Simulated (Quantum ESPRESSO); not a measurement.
# FeAgO2: magnetism against uniaxial strain, part 2 of 2

How does uniaxial strain change the magnetic state of FeAgO2?

Quantum ESPRESSO 7.5; LDA with U = 4.5 eV on Fe d (ortho-atomic projectors); plane waves with GBRV 1.5 LDA potentials, no spin-orbit coupling.

So far, absolute magnetization (μB): step 2 (factor along z 0.94, ferro ++) 10.0; step 3 (factor along z 0.94, antiferro +-) 9.78.

The database entry behind the starting cell has ideal inner coordinates that were not refined, so it need not match the best structure at ambient conditions.

### Step 4. Factor along z 0.94, no spin polarisation

Input file pw.in:

```
&CONTROL
  calculation = 'scf'
  prefix = 'pwscf'
  outdir = './tmp'
  pseudo_dir = './pseudo'
  disk_io = 'nowf'
  tprnfor = .true.
  tstress = .true.
/
&SYSTEM
  ibrav = 0
  celldm(1) = 8
  nat = 8
  ntyp = 3
  ecutwfc = 40
  ecutrho = 280
  nbnd = 60
  occupations = 'smearing'
  smearing = 'fd'
  degauss = 0.00367493
/
&ELECTRONS
  conv_thr = 1.6d-08
  electron_maxstep = 150
  mixing_beta = 0.3
/
ATOMIC_SPECIES
Fe     55.8450 fe_lda_v1.5.uspp.F.UPF
Ag    107.8682 ag_lda_v1.4.uspp.F.UPF
O      15.9990 o_lda_v1.2.uspp.F.UPF
CELL_PARAMETERS alat
   0.7178597115922    0.0000000000000    0.0000000000000
  -0.3589298557961    0.6216847465920    0.0000000000000
   0.0000000000000    0.0000000000000    2.7522207494815
ATOMIC_POSITIONS crystal
Fe      0.0000000000    0.0000000000    0.0000000000
Fe      0.0000000000    0.0000000000    0.5000000000
Ag      0.3333333333    0.6666666667    0.2500000000
Ag      0.6666666667    0.3333333333    0.7500000000
O       0.3333333333    0.6666666667    0.0833000000
O       0.6666666667    0.3333333333    0.5833000000
O       0.3333333333    0.6666666667    0.4167000000
O       0.6666666667    0.3333333333    0.9167000000
K_POINTS automatic
8 8 2 0 0 0
HUBBARD {ortho-atomic}
U Fe-3d 4.5000
```

Started as:

```sh
$ OMP_NUM_THREADS=1 mpirun -n 4 pw.x -nk 4 -in pw.in > pw.out
```

Log:

```text
     [... lines left out ...]
Program PWSCF v.7.5 starts
     [... lines left out ...]
     number of atoms/cell      =            8
     [... lines left out ...]
     number of electrons       =        94.00
     number of Kohn-Sham states=           60
     kinetic-energy cutoff     =      40.0000  Ry
     charge density cutoff     =     280.0000  Ry
     scf convergence threshold =      1.6E-08
     [... lines left out ...]
     24 Sym. Ops., with inversion, found (12 have fractional translation)
     [... lines left out ...]
     number of k points=    20  Fermi-Dirac smearing, width (Ry)=  0.0037
     [... lines left out ...]
     iteration # 20     ecut=    40.00 Ry     beta= 0.30
     [... lines left out ...]
     Tr[ns(  1)] =   6.27719
     [... lines left out ...]
     Tr[ns(  2)] =   6.27719
     [... lines left out ...]
     the Fermi energy is    11.4974 ev
!    total energy              =   -1220.49890696 Ry
     estimated scf accuracy    <          8.1E-10 Ry
     smearing contrib. (-TS)   =      -0.00454275 Ry
     [... lines left out ...]
     convergence has been achieved in  20 iterations
     [... lines left out ...]
     Total force =     0.149499     Total SCF correction =     0.000045
     [... lines left out ...]
          total   stress  (Ry/bohr**3)                   (kbar)     P=     -136.95
     [... lines left out ...]
```

Run time: 34 s. Hardware: 4 MPI ranks of Arm Neoverse V2, shared host; peak memory 0.46 GiB; 2.3 min of CPU time.

Read from the output:

```
smearing term TS : 0.06181 eV
pressure         : -13.69 GPa
final state      : non-magnetic (no spin polarisation)
```

### Step 5. Factor along z 1.06, ferro ++

Changes to pw.in since step 4:

```diff
@@ -16,3 +16,3 @@
   ecutrho = 280
-  nbnd = 60
+  nbnd = 64
   occupations = 'smearing'
@@ -20,2 +20,6 @@
   degauss = 0.00367493
+  nspin = 2
+  starting_magnetization(1) = 0.25
+  starting_magnetization(2) = 0
+  starting_magnetization(3) = 0
 /
@@ -33,3 +37,3 @@
   -0.3589298557961    0.6216847465920    0.0000000000000
-   0.0000000000000    0.0000000000000    2.7522207494815
+   0.0000000000000    0.0000000000000    3.1035680792026
 ATOMIC_POSITIONS crystal
```

Log:

```text
     [... lines left out ...]
Program PWSCF v.7.5 starts
     [... lines left out ...]
     number of atoms/cell      =            8
     [... lines left out ...]
     number of electrons       =        94.00
     number of Kohn-Sham states=           64
     kinetic-energy cutoff     =      40.0000  Ry
     charge density cutoff     =     280.0000  Ry
     scf convergence threshold =      1.6E-08
     [... lines left out ...]
     24 Sym. Ops., with inversion, found (12 have fractional translation)
     [... lines left out ...]
     number of k points=    20  Fermi-Dirac smearing, width (Ry)=  0.0037
     [... lines left out ...]
     iteration # 19     ecut=    40.00 Ry     beta= 0.30
     [... lines left out ...]
     Magnetic moment per site  (integrated on atomic sphere of radius R)
     atom   1 (R=0.201)  charge= 13.1335  magn=  3.9856
     atom   2 (R=0.201)  charge= 13.1335  magn=  3.9856
     atom   3 (R=0.213)  charge= 15.8057  magn=  0.0317
     atom   4 (R=0.213)  charge= 15.8057  magn=  0.0317
     atom   5 (R=0.201)  charge=  5.5674  magn=  0.2967
     atom   6 (R=0.201)  charge=  5.5674  magn=  0.2967
     atom   7 (R=0.201)  charge=  5.5674  magn=  0.2967
     atom   8 (R=0.201)  charge=  5.5674  magn=  0.2967
     [... lines left out ...]
     Tr[ns(  1)] (up, down, total) =   4.97867  0.73013  5.70880
     [... lines left out ...]
     Tr[ns(  2)] (up, down, total) =   4.97867  0.73013  5.70880
     [... lines left out ...]
     the Fermi energy is    10.3480 ev
!    total energy              =   -1220.74110179 Ry
     estimated scf accuracy    <          6.0E-09 Ry
     smearing contrib. (-TS)   =      -0.00000352 Ry
     [... lines left out ...]
     total magnetization       =    10.00 Bohr mag/cell
     absolute magnetization    =    10.00 Bohr mag/cell
     convergence has been achieved in  19 iterations
     [... lines left out ...]
     Total force =     0.007453     Total SCF correction =     0.000089
     [... lines left out ...]
          total   stress  (Ry/bohr**3)                   (kbar)     P=     -147.82
     [... lines left out ...]
```

It took 76 s on 4 MPI ranks; peak memory 0.73 GiB.

Numbers from this step:

- smearing term TS: 4.79e-5 eV
- pressure: -14.78 GPa
- magnetization: 10 μB
- absolute magnetization: 10.00 μB
- final state: ferromagnetic
- largest moment: 3.986 μB

### Step 6. The series

The runs not shown differ from these in the moved quantity alone.

Ferrimagnetic means that a moment over 0.15 μB on a transition or rare-earth metal, induced ones included, opposes the net moment. States, by row:

```
c axis       ferro ++       antiferro +-  no spin polarisation
  0.94  ferromagnetic  antiferromagnetic          non-magnetic
  0.97  ferromagnetic  antiferromagnetic          non-magnetic
     1  ferromagnetic  antiferromagnetic          non-magnetic
  1.03  ferromagnetic      ferrimagnetic          non-magnetic
  1.06  ferromagnetic  antiferromagnetic          non-magnetic
```

Largest site moment against c axis:

```
c axis (factor)  ferro ++ (μB)  antiferro +- (μB)
         0.9400           3.94               3.93
         0.9700           3.96               3.95
         1.0000           3.97               3.96
         1.0300           3.98               3.97
         1.0600           3.99               3.98
```

The energy less that of the parallel start by c axis; values in meV a seeded atom:

```
c axis (factor)  antiferro +-  no spin polarisation
         0.9400         -13.3                  1799
         0.9700         -10.5                  2003
         1.0000         -8.69                  2186
         1.0300           384                  2346
         1.0600         -7.02                  2483
```

Energy over the lowest against c axis; values in meV an atom:

```
c axis (factor)  ferro ++  antiferro +-  no spin polarisation
         0.9400      40.9          37.5                   491
         0.9700      3.12         0.498                   504
         1.0000      2.17             0                   549
         1.0300      29.4           125                   616
         1.0600      78.7          76.9                   699
```

### Step 7. What came out

| Quantity | Value |
| --- | --- |
| moment, parallel start | 3.94 to 3.99 μB |
| states met from these starts | antiferromagnetic, ferrimagnetic and ferromagnetic |

In words: The moment of the parallel start goes from 3.94 μB at 0.94 to 3.99 μB at 1.06. The net moment of the cell goes from 10 to 10 μB. The radius of the spheres follows the nearest distance, so part of the change of the site moments is the spheres'. The largest moment of the start antiferro +- lies between 3.93 and 3.98 μB. Under a U these runs seem to end in unlike orbital states: the fillings of their corrected shells differ, or their energies lie too far apart for exchange alone. The differences are then no exchange energies, and the ranking says little of the magnetic order. Seeding all runs from one set of occupation matrices is the usual remedy.

[Logs and program files are shortened in this print: banners, set-up blocks, solver, clock and traceback lines can be left out without a mark of their own.]

[Logs are printed without paths, hosts, clocks, repeated set-up lines and the standing remarks that a program may print on its own settings, such as how far it seeks lower states.]

[Hosts, paths, dates, database ids (printed as entryN), source tags and the programs' standing remarks are cut or masked in the printed files.]

[Where a cell is said to come from a database of computed structures, the database is the Materials Project.]
